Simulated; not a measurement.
**Bands by layer and vacuum level of the (111) face of rock-salt YN (slab Y5N6)**

How far below the vacuum do the levels of the (111) face of rock-salt YN (slab Y5N6) lie, and where along the normal do they sit?

Method: DFT, PBE, plane-wave PAW, default files, scalar-relativistic.

## Step 1: Set-up

The cell holds 11 atoms: 6 N and 5 Y. Its edges and angles: a = 3.449 Å, b = 3.449 Å, c = 27.079 Å, α = 90.0°, β = 90.0°, γ = 60.0°. It derives from YN. How the cell was made: not stoichiometric; both faces alike. Regions: L1, 1 atom (1 N); L2, 1 atom (1 Y); L3, 1 atom (1 N); mid, 1 atom (1 Y); rest, 7 atoms (3 Y and 4 N). Vacuum lies along c.

## Step 2: Bands by layer

The main run: bands along the zone's path, each state's share in the top and middle regions, the DOS and the planar potential.

Input file input.yaml:

```yaml
crystal:
  lattice:
    - [3.4485597718, 0.0, 0.0]
    - [1.7242798859, 2.9865403689, 0.0]
    - [0.0, 0.0, 27.0786863142]
  atoms:
    - { symbol: "N", position: [0.6666666667, 0.6666666667, 0.7465683147], spin: 0.3 }
    - { symbol: "Y", position: [0.3333333333, 0.3333333333, 0.7111917748] }
    - { symbol: "N", position: [0.0, 0.0, 0.6531067034], spin: 0.3 }
    - { symbol: "Y", position: [0.6666666667, 0.6666666667, 0.603983525] }
    - { symbol: "N", position: [0.3333333333, 0.3333333333, 0.551991763], spin: 0.3 }
    - { symbol: "Y", position: [0.0, 1.0, 0.5] }
    - { symbol: "N", position: [0.6666666667, 0.6666666667, 0.448008237], spin: 0.3 }
    - { symbol: "Y", position: [0.3333333333, 0.3333333333, 0.396016475] }
    - { symbol: "N", position: [0.0, 0.0, 0.3468932966], spin: 0.3 }
    - { symbol: "Y", position: [0.6666666667, 0.6666666667, 0.2888082252] }
    - { symbol: "N", position: [0.3333333333, 0.3333333333, 0.2534316853], spin: 0.3 }
magnetization:
  spin_polarized: true
kpoints:
  mp_grid: { grid: [12, 12, 1] }
scf:
  occupations: { method: fermi_dirac, width: 0.05 }
  n_extra_bands: 11
hamiltonian:
  xc: pbe
  pseudopotentials: { kind: paw }
output:
  forces: true
  write_potential: true
  volumetric_format: []
  dos:
    projected: true
    de: 0.05
    e_range: [-30, 12]
    method: { smearing: { sigma: 0.15, scheme: gaussian } }
  eigenstates:
    kpoints:
      - [-0.33333333, 0.33333333, 0.0]
      - [-0.375, 0.3125, 0.0]
      - [-0.41666667, 0.29166667, 0.0]
      - [-0.45833333, 0.27083333, 0.0]
      - [0.5, 0.25, 0.0]
      - [0.45833333, 0.22916667, 0.0]
      # [... 30 more points ...]
      - [-0.375, 0.25, 0.0]
      - [-0.35416667, 0.29166667, 0.0]
    e_range: [-8.0, 4.0]
    unfold:
      supercell_matrix: [[1, 0, 0], [0, 1, 0], [0, 0, 1]]
      layers:
        axis: 3
        edges: [0.105714, 0.317851, 0.43558, 0.56442, 0.682148, 0.894285]
```

The run is started by

```sh
$ dft run input.yaml --threads 8 --pin off --max-ram 20480MiB --backend cpu --events-out ev --progress --plain --runs-dir out
```

Numbers of over 12 decimals in the logs are rounded to 6 here.

The log of the run:

```text
Warning: the band count 54 (scf.n_extra_bands) hosts the net moment |M| = 1.8000 μB (N_el = 85) but caps the reachable moment at 2·n_bands − N_el = 23.0000 μB, below the 55 bands that the automatic rule leaves for it — a moment growing past the seed, or the majority channel's smearing tail, pins there with fewer empty majority states than that count leaves; raise or omit scf.n_extra_bands unless the cap is intended
scf.n_extra_bands = 11 over 43 filled bands (N_el = 85.0): the run solves 54 bands
Engine: dft, x86_64-unknown-linux-gnu
Pseudopotentials: kind: paw
Pseudopotential: N, paw, valence charge 5, recommended cutoff 420 eV (normal), N.paw
Pseudopotential: Y, paw, valence charge 11, recommended cutoff 420 eV (normal), Y.paw
Functional definition: PBE
  parameter kappa = 0.804
  parameter beta = 0.066725
  exchange = pbe_x(kappa = kappa, mu = beta*pi^2/3)
  correlation = pbe_c(beta = beta)
Crystal: 11 atoms, lattice volume = 278.891 Å³
Basis set: ecut = 420 eV, 5431 PW (Γ), exchange–correlation on 48×48×384 points (8 copies of the dense FFT grid, shifted against one another)
Bands: 54, of which v1, the nominal top of the filled ones, is band 43 counted from 1 (42 counted from 0)
Symmetry: 12 space group operations
Space group: P-3m1 (ITA 164), of the structure as read, at distance tolerance 6.5e-5 Å
Magnetic group: BNS 164.85 (UNI 1315), of the structure as read, at distance tolerance 6.5e-5 Å
k-points: 19 of 144
Non-local potential: N, projectors of the file, l = 0: 2, l = 1: 2, l = 2: 1
Non-local potential: Y, projectors of the file, l = 0: 3, l = 1: 2, l = 2: 2, l = 3: 1
PAW form: soft (Blöchl's): semilocal exchange-correlation on the pseudo side does not see the compensation charge
PAW one-centre angular grid: N, 110 points (default); XC on 64 Gauss nodes
PAW one-centre angular grid: Y, 590 points (default); XC on 64 Gauss nodes
Initial density: superposition of atomic densities (neutral atoms: chi_scale 0, normalization atom)
Starting moments: Σ|m| = 1.8 μB on 6 of 11 sites
Initial wavefunctions: pseudopotential atomic-orbital guess
Functional: x = pbe(κ = 0.804, μ = 0.219515), c = pbe(β = 0.066725)
SCF iter   1: F=—  HF=-21537.179211 eV  |F-HF|=—  |Δ(HF+E_count)|=         —  Δρ=4.10e-2 (↑4.10e-2 ↓3.09e-2)  dr2=1.60e1  dr2_m=1.00e0  M=2.972 μB ∫|m|=3.103 μB  β_m=0.30  ethr=3.10e-3  ⟨swp⟩=8.4  Hψ=9376  notcnv=0  defer=14
Mixer restart at iter 1: flushing history
preconditioner: auto → LDOS  [metal: Δε(μ)=0.009 eV  Ē_g=15.260 eV  σ=0.050 eV  W_gap=0.04  n_scr=60 (ndim 8)  ℏωp=19.3 eV  f_vac=0.394  D(μ)=8.45/eV (n_scr^D=74)]
spin=Collinear: LDOS preconditioning applied to the charge; magnetization (m = ρ↑ − ρ↓) channel mixes plain (no charge-response kernel on spin).
SCF iter   2: F=—  HF=-21549.714546 eV  |F-HF|=—  |Δ(HF+E_count)|=    1.25e1  Δρ=2.16e-2 (↑2.16e-2 ↓1.71e-2)  dr2=4.45e0  dr2_m=4.57e-1  M=2.962 μB ∫|m|=3.093 μB  β_m=0.44  ethr=3.10e-3  ⟨swp⟩=3.0  Hψ=3694  notcnv=0  defer=135
SCF iter   3: F=—  HF=-21558.076632 eV  |F-HF|=—  |Δ(HF+E_count)|=    8.36e0  Δρ=1.14e-2 (↑9.00e-3 ↓1.14e-2)  dr2=8.40e-1  dr2_m=6.07e-2  M=2.965 μB ∫|m|=3.098 μB  β_m=0.65  ethr=3.10e-3  ⟨swp⟩=3.6  Hψ=3665  notcnv=0  defer=135
SCF iter   4: F=—  HF=-21558.289850 eV  |F-HF|=—  |Δ(HF+E_count)|=   2.13e-1  Δρ=2.98e-3 (↑2.81e-3 ↓2.98e-3)  dr2=7.16e-2  dr2_m=7.92e-3  M=2.970 μB ∫|m|=3.122 μB  β_m=0.69  ethr=9.88e-4  ⟨swp⟩=2.2  Hψ=3051  notcnv=0  defer=147
SCF iter   5: F=—  HF=-21558.318651 eV  |F-HF|=—  |Δ(HF+E_count)|=   2.88e-2  Δρ=1.21e-3 (↑1.15e-3 ↓1.21e-3)  dr2=1.48e-2  dr2_m=1.03e-3  M=2.968 μB ∫|m|=3.128 μB  β_m=0.73  ethr=8.42e-5  ⟨swp⟩=2.4  Hψ=3228  notcnv=0  defer=145
SCF iter   6: F=—  HF=-21558.319385 eV  |F-HF|=—  |Δ(HF+E_count)|=   7.34e-4  Δρ=4.13e-4 (↑3.49e-4 ↓4.13e-4)  dr2=2.05e-3  dr2_m=1.20e-4  M=2.969 μB ∫|m|=3.132 μB  β_m=0.78  ethr=1.74e-5  ⟨swp⟩=2.0  Hψ=2978  notcnv=0  defer=145
SCF iter   7: F=—  HF=-21558.319673 eV  |F-HF|=—  |Δ(HF+E_count)|=   2.88e-4  Δρ=1.56e-4 (↑1.56e-4 ↓1.26e-4)  dr2=2.00e-4  dr2_m=1.19e-5  M=2.968 μB ∫|m|=3.130 μB  β_m=0.87  ethr=2.42e-6  ⟨swp⟩=2.7  Hψ=3804  notcnv=0  defer=145
SCF iter   8: F=—  HF=-21558.319714 eV  |F-HF|=—  |Δ(HF+E_count)|=   4.08e-5  Δρ=7.68e-5 (↑7.68e-5 ↓6.95e-5)  dr2=7.21e-5  dr2_m=1.84e-6  M=2.967 μB ∫|m|=3.129 μB  β_m=0.76  ethr=2.35e-7  ⟨swp⟩=2.3  Hψ=3375  notcnv=0  defer=145
SCF iter   9: F=—  HF=-21558.319713 eV  |F-HF|=—  |Δ(HF+E_count)|=   7.89e-7  Δρ=3.04e-5 (↑3.04e-5 ↓2.90e-5)  dr2=1.08e-5  dr2_m=3.36e-7  M=2.967 μB ∫|m|=3.129 μB  β_m=0.68  ethr=8.48e-8  ⟨swp⟩=2.0  Hψ=2830  notcnv=0  defer=145
SCF iter  10: F=—  HF=-21558.319714 eV  |F-HF|=—  |Δ(HF+E_count)|=   1.20e-6  Δρ=1.11e-5 (↑6.87e-6 ↓1.11e-5)  dr2=2.47e-7  dr2_m=1.71e-7  M=2.967 μB ∫|m|=3.129 μB  β_m=0.84  ethr=1.27e-8  ⟨swp⟩=2.0  Hψ=2897  notcnv=0  defer=145
SCF iter  11: F=—  HF=-21558.319714 eV  |F-HF|=—  |Δ(HF+E_count)|=   4.02e-7  Δρ=4.71e-6 (↑2.86e-6 ↓4.71e-6)  dr2=6.43e-8  dr2_m=2.13e-8  M=2.968 μB ∫|m|=3.129 μB  β_m=0.92  ethr=2.90e-10  ⟨swp⟩=2.9  Hψ=4120  notcnv=0  defer=145
SCF iter  12: F=-21558.319714 eV  HF=-21558.319714 eV  |F-HF|=3.16e-8  |Δ(HF+E_count)|=   8.43e-8  Δρ=2.00e-6 (↑1.90e-6 ↓2.00e-6)  dr2=4.57e-8  dr2_m=1.47e-9  M=2.968 μB ∫|m|=3.129 μB  ethr=7.57e-11  ⟨swp⟩=23.8  Hψ=18349  notcnv=0
SCF 1 converged in 12 iterations: F = -21558.319714 eV  dr2 = 4.57e-8
  greatest PAW one-centre occupation: 0.994 electrons in one spin orbital (limit 2), on the Y atom at site 9 (counted from 0), in its partial waves of l = 0
WARN: The output density's exchange-correlation potential varies sharply where the density is thin. Do not read a vacuum level from v_tot or v_xc, or from such a field of the output density. On a cell that repeats whose density bears no net charge and no dipole along the vacuum's axis use v_es (v_loc + v_h of the components); under efield.dipole_correction with no amplitude use v_es + v_field, which holds any externa [...]
NSCF: frozen V_eff on 38 k-points
SCF converged after 12 iterations
Magnetization: 2.9675 μB (43.9838 up, 41.0162 down)
Absolute magnetization: 3.1283 μB (∫|ρ↑−ρ↓|, with the PAW one-centre terms)
Spin contamination: 0.0312 ħ² per cell (⟨S²⟩ above its minimum at these occupations)
Per-site moments (μB) at R_I (Å): [(0.905619, 0.911416), (0.018953, 0.911416), (0.268521, 0.987728), (0.0018348, 0.987728), (0.073157, 1.005881), (0.000809545, 1.005881), (0.073157, 1.005881), (0.0018348, 0.987728), (0.268521, 0.987728), (0.018953, 0.911416), (0.905619, 0.911416)]
Free energy (F): -21558.319714 eV
Harris-Foulkes:  -21558.319714 eV  (|F-HF|=3.16e-8)
Internal energy: -21558.252215 eV  (E = F + TS)
E sigma→0 (E₀):  -21558.285965 eV
Entropy (-TS):   -0.067500 eV (-6.136 meV/atom)
Fermi energy:    3.429792 eV
--- Per-component energies (eV) ---
  E_band       = -923.134970
  E_kinetic    = 2316.092321
  E_local      = -62350.582005  (includes V_loc(G=0)·N_el)
  E_nonlocal   = 524.207613
  E_hartree    = 30215.258348
  E_xc         = -1236.165093
  E_vxc        = -1465.288215  (∫ρ·V_xc dr)
  E_paw        = -14887.924982  (= ΣΔE_a)
  E_vpaw       = -378.055837  (= ΣTr[D̂ρ^β])
  E_aug_tail   = 0.000562  (compensation charges beyond the density's cutoff)
  E_ewald      = 23860.861020
  E_smearing   = -0.067500  (= −TS)
  E_closure    = -0.000000  (closes the sum)
  Σ components = -21558.319714   (vs F -21558.319714, Δ=0.00e0)
--- Forces (eV/Å), atoms counted from 1 ---
  atom   1  N     -0.00000000    -0.00000000     0.00077075
  atom   2  Y      0.00000000     0.00000000    -0.00020876
  atom   3  N      0.00000000    -0.00000000     0.00190878
  atom   4  Y     -0.00000000     0.00000000     0.44075914
  atom   5  N      0.00000000    -0.00000000    -0.28943189
  atom   6  Y     -0.00000000     0.00000000     0.00000000
  atom   7  N      0.00000000     0.00000000     0.28943189
  atom   8  Y      0.00000000    -0.00000000    -0.44075914
  atom   9  N      0.00000000     0.00000000    -0.00190878
  atom  10  Y      0.00000000    -0.00000000     0.00020876
  atom  11  N      0.00000000     0.00000000    -0.00077075
  max |Σ_I F_I| component: 1.35e-16 eV/Å
--- Band table (eV; the first three rows and the last of 38) ---
  k-point 0 ↑: bands = [... 39 lower, 2.9320, 2.9320, 3.1784, 3.4283, 3.4283, 6.9329, 7.0531, 7.0531, ... 7 higher]
  k-point 1 ↑: bands = [... 39 lower, 2.6939, 2.8833, 3.0632, 3.3156, 3.3233, 6.6637, 7.0573, 7.2140, ... 7 higher]
  k-point 2 ↑: bands = [... 39 lower, 2.3678, 2.7671, 2.8863, 3.0930, 3.1298, 6.0293, 7.0056, 7.3018, ... 7 higher]
  k-point 18 ↓: bands = [... 39 lower, 2.4283, 3.4333, 3.4333, 3.7858, 3.7858, 7.5088, 7.5088, 7.5268, ... 7 higher]
```

Run time: 10 s. Hardware: 8 threads of INTEL XEON PLATINUM 8581C at 2.10GHz (Emerald Rapids), shared host; peak memory 1.4 GiB.

In the SCF lines HF is the Harris–Foulkes energy and dr2 the Hartree energy of the density residual, in eV; the loop may stop once dr2 is under the threshold and the program's other checks hold. Hψ counts applications of the Hamiltonian.

Numbers from this step:

```
free energy                                    : -21558.3197 eV
energy at zero smearing                        : -21558.2860 eV
smearing term TS                               : 0.06750 eV
Fermi energy                                   : 3.430 eV
magnetization                                  : 2.968 μB
absolute magnetization                         : 3.128 μB
symmetry operations                            : 12
zero of energy                                 : Fermi level
share of occupied states in no projected shell : 0.0032 of the occupied states in the window
DOS at the Fermi level                         : 7.696 states/eV/cell
work function, upper face                      : 6.379 eV
work function, lower face                      : 6.379 eV
```

A(k,E), total, spin up over k along the path and E. Zero: Fermi level.

Values in eV⁻¹, 12 rows by 16 columns, each cell a mean:
```
0.3 1.5 1.8 1.9 1.9 1.7 1.4 1.4 1.1 0.9 0.9 0.7 0.6 0.9 0.9 0.4
0.1 0.1 0.2 0.3 0.3 0.2 0.2 0.2 0.5 0.9 0.6 0.6 0.7 0.7 0.6 0.1
0.1 0.1 0.2 0.2 0.2 0.2 0.2 0.2 0.2 0.3 0.7 1.0 1.0 0.7 0.2 0.1
0.3 0.3 0.3 0.4 0.7 1.6 2.4 2.2 1.2 0.6 0.5 0.6 0.6 0.5 0.3 0.3
3.3 3.6 3.9 4.3 4.8 4.6 3.9 4.1 4.7 4.8 4.5 4.2 4.1 3.9 3.3 3.2
8.6 8.2 7.4 6.7 6.4 5.2 4.8 4.8 5.8 6.4 7.2 8.0 8.0 8.5 9.4 8.7
5.5 5.1 5.7 6.0 4.8 4.8 4.9 4.9 4.7 4.9 4.3 3.3 3.4 3.3 3.7 5.4
0.6 1.0 0.9 0.8 1.6 2.0 2.0 2.0 1.9 1.5 1.8 2.1 2.0 2.0 1.6 0.7
0.2 0.2 0.2 0.2 0.2 0.2 0.3 0.3 0.2 0.2 0.2 0.3 0.4 0.3 0.2 0.2
0.1 0.1 0.1 0.1 0.1 0.1 0.1 0.1 0.1 0.1 0.1 0.1 0.1 0.1 0.1 0.1
0.0 0.0 0.0 0.0 0.0 0.0 0.0 0.0 0.0 0.0 0.0 0.1 0.1 0.0 0.0 0.0
0.0 0.0 0.0 0.0 0.0 0.0 0.0 0.0 0.0 0.0 0.0 0.0 0.0 0.0 0.0 0.0
```
Columns: k along the path (Å⁻¹) from 0 to 2.87; rows upwards: E (eV) from -7.7 to 3.49.

A(k,E), total, spin dn over k along the path and E. Zero: Fermi level.

Ten even steps from '_' (0.0 eV⁻¹) to '@' (9.7 eV⁻¹), each cell a mean:
```
____::::::......::::::::..::....__....____________....______
________....::::..____________....______..........____..____
__________________________________..________________..______
____________________________________......______....________
__________________________________________........__________
........__________..............________________............
====================++++**++++============++++++++++========
::......::::::----======--==================------::......::
----::::--==++++++++==================================------
@@@@@@@@@@@@%%####**++++++++++****************++**##%%%%@@@@
++++****++----++++++************++++====++************##**++
++==----==++==--::::::::::::::::::--====--::::::::::::::==++
::::::::::::::--::::............::::::::::::........::::::::
__________________................____..................____
____________________________________________......__________
____________________________________________________________
____________________________________________________________
____________________________________________________________
____________________________________________________________
____________________________________________________________
____________________________________________________________
____________________________________________________________
```
Columns: k along the path (Å⁻¹) from 0 to 2.87; rows upwards: E (eV) from -7.7 to 3.49.

A(k,E), top over k along the path and E. Zero: Fermi level.

Ten even steps from '0' (0.01 eV⁻¹) to '9' (2.87 eV⁻¹), each cell a mean:
```
000000000000000000000000000000
000000000000000000000000000000
000000000000000000000000000000
000000000000000000000000000000
000000000000000000000000000000
111111000000000000000111111111
667766544333333334456677777766
332233344444444444554444433333
887766666555555556665555556778
988888877766666777778999999989
777655567777777777666655567777
444567766677777765543333333334
111122333333333333332222222111
000000001111111111111111111000
000000000000000000000000000000
000000000000000000000000000000
000000000000000000000000000000
000000000000000000000000000000
000000000000000000000000000000
000000000000000000000000000000
000000000000000000000000000000
000000000000000000000000000000
```
Columns: k along the path (Å⁻¹) from 0 to 2.87; rows upwards: E (eV) from -7.7 to 3.49.

A(k,E), middle over k along the path and E. Zero: Fermi level.

Values in eV⁻¹, 12 rows by 16 columns, each cell a mean:
```
0.27 1.43 1.72 1.71 1.76 1.68 1.39 1.35 0.87 0.29 0.27 0.25 0.23 0.30 0.56 0.38
0.05 0.10 0.19 0.25 0.20 0.13 0.13 0.14 0.39 0.84 0.49 0.24 0.24 0.57 0.55 0.05
0.06 0.07 0.08 0.10 0.11 0.14 0.18 0.17 0.13 0.17 0.54 0.81 0.83 0.49 0.09 0.05
0.12 0.14 0.19 0.29 0.53 1.16 1.80 1.60 0.91 0.53 0.46 0.54 0.58 0.33 0.18 0.12
0.62 0.81 1.19 1.75 2.33 2.37 1.92 2.08 2.34 2.22 2.08 2.02 2.02 1.78 0.91 0.63
4.61 4.76 4.44 3.83 3.53 3.04 2.88 2.91 3.28 3.38 3.42 3.64 3.51 4.01 4.93 4.64
2.97 2.34 2.38 2.54 1.70 1.29 1.26 1.27 1.38 2.06 2.01 1.54 1.63 1.51 1.70 2.88
0.39 0.66 0.54 0.35 0.66 0.85 0.83 0.84 0.83 0.60 0.87 1.11 1.05 1.11 0.99 0.42
0.08 0.09 0.08 0.08 0.08 0.10 0.14 0.13 0.09 0.08 0.09 0.15 0.23 0.17 0.10 0.08
0.04 0.04 0.04 0.04 0.04 0.04 0.04 0.04 0.04 0.04 0.04 0.05 0.05 0.05 0.04 0.04
0.02 0.02 0.02 0.02 0.02 0.02 0.02 0.02 0.02 0.02 0.02 0.02 0.03 0.03 0.02 0.02
0.02 0.02 0.02 0.02 0.01 0.01 0.02 0.02 0.01 0.01 0.02 0.02 0.02 0.02 0.02 0.02
```
Columns: k along the path (Å⁻¹) from 0 to 2.87; rows upwards: E (eV) from -7.7 to 3.49.

Peaks of A(k,E) at the labelled points: for each region the eleven nearest the zero at most, each over 6 % of that point's highest, and the highest may be left out; weight and spread sum the levels within three half widths or 0.3 eV, so near peaks share levels. Peaks of the spectral function, the first 40 of 66 rows:

```csv
point,weight on,E (eV),A (1/eV),weight near the peak,rms spread of levels (eV)
K,total,-2.6,13.79,8,0.104
K,total,-2.1,12.46,10,0.258
K,total,-1.54,24.02,16,0.184
K,total,-1.04,13.69,10,0.195
K,total,0,5.516,4,0.176
K,total,0.34,5.31,4,0.176
K,top,-2.06,2.483,1.591,0.186
K,top,-1.84,2.145,2.328,0.263
K,top,-1.46,2.49,1.9,0.247
K,top,-1.02,4.4,2.653,0.167
K,top,0.02,2.38,1.799,0.176
K,top,0.34,2.239,1.799,0.176
K,middle,-2.64,6.104,3.218,0.064
K,middle,-1.58,8.599,5.294,0.142
Γ,total,-3.62,3.897,3,0.202
Γ,total,-3.3,3.568,2,0.152
Γ,total,-2.74,6.224,6,0.205
Γ,total,-2.3,11.34,11,0.266
Γ,total,-1.86,13.57,10,0.19
Γ,total,-1.3,11.24,8,0.245
Γ,total,-0.84,7.982,8,0.288
Γ,total,-0.48,7.853,6,0.239
Γ,total,0,11.92,9,0.203
Γ,top,-3.3,0.766,0.293,0.095
Γ,top,-2.74,1.437,1.644,0.196
Γ,top,-2.32,2.91,2.243,0.272
Γ,top,-1.86,2.569,2.013,0.216
Γ,top,-1.32,2.294,1.662,0.243
Γ,top,-0.84,1.632,1.366,0.244
Γ,top,-0.5,1.051,1.01,0.266
Γ,top,-0.2,1.395,1.178,0.223
Γ,top,0,1.527,1.19,0.205
Γ,middle,-3.62,1.356,0.835,0.131
Γ,middle,-2.74,1.036,0.665,0.201
Γ,middle,-1.88,4.058,2.542,0.117
Γ,middle,-1.3,2.891,1.614,0.189
Γ,middle,-0.82,2.282,1.938,0.268
Γ,middle,-0.48,1.613,1.419,0.247
Γ,middle,0,3.001,2.266,0.204
Γ,middle,0.28,2.202,1.865,0.157
```

(Part 1 of 2 ends here.)

[Logs are printed without paths, hosts, clocks, repeated set-up lines and the standing remarks that a program may print on its own settings, such as how far it seeks lower states.]

[Hosts, paths, dates, database ids (printed as entryN), source tags and the programs' standing remarks are cut or masked in the printed files.]

[Maps of the electrostatic potential energy from the program leave out the sawtooth potential of an applied field or a dipole correction, so their vacuum need not be flat; work functions include it.]
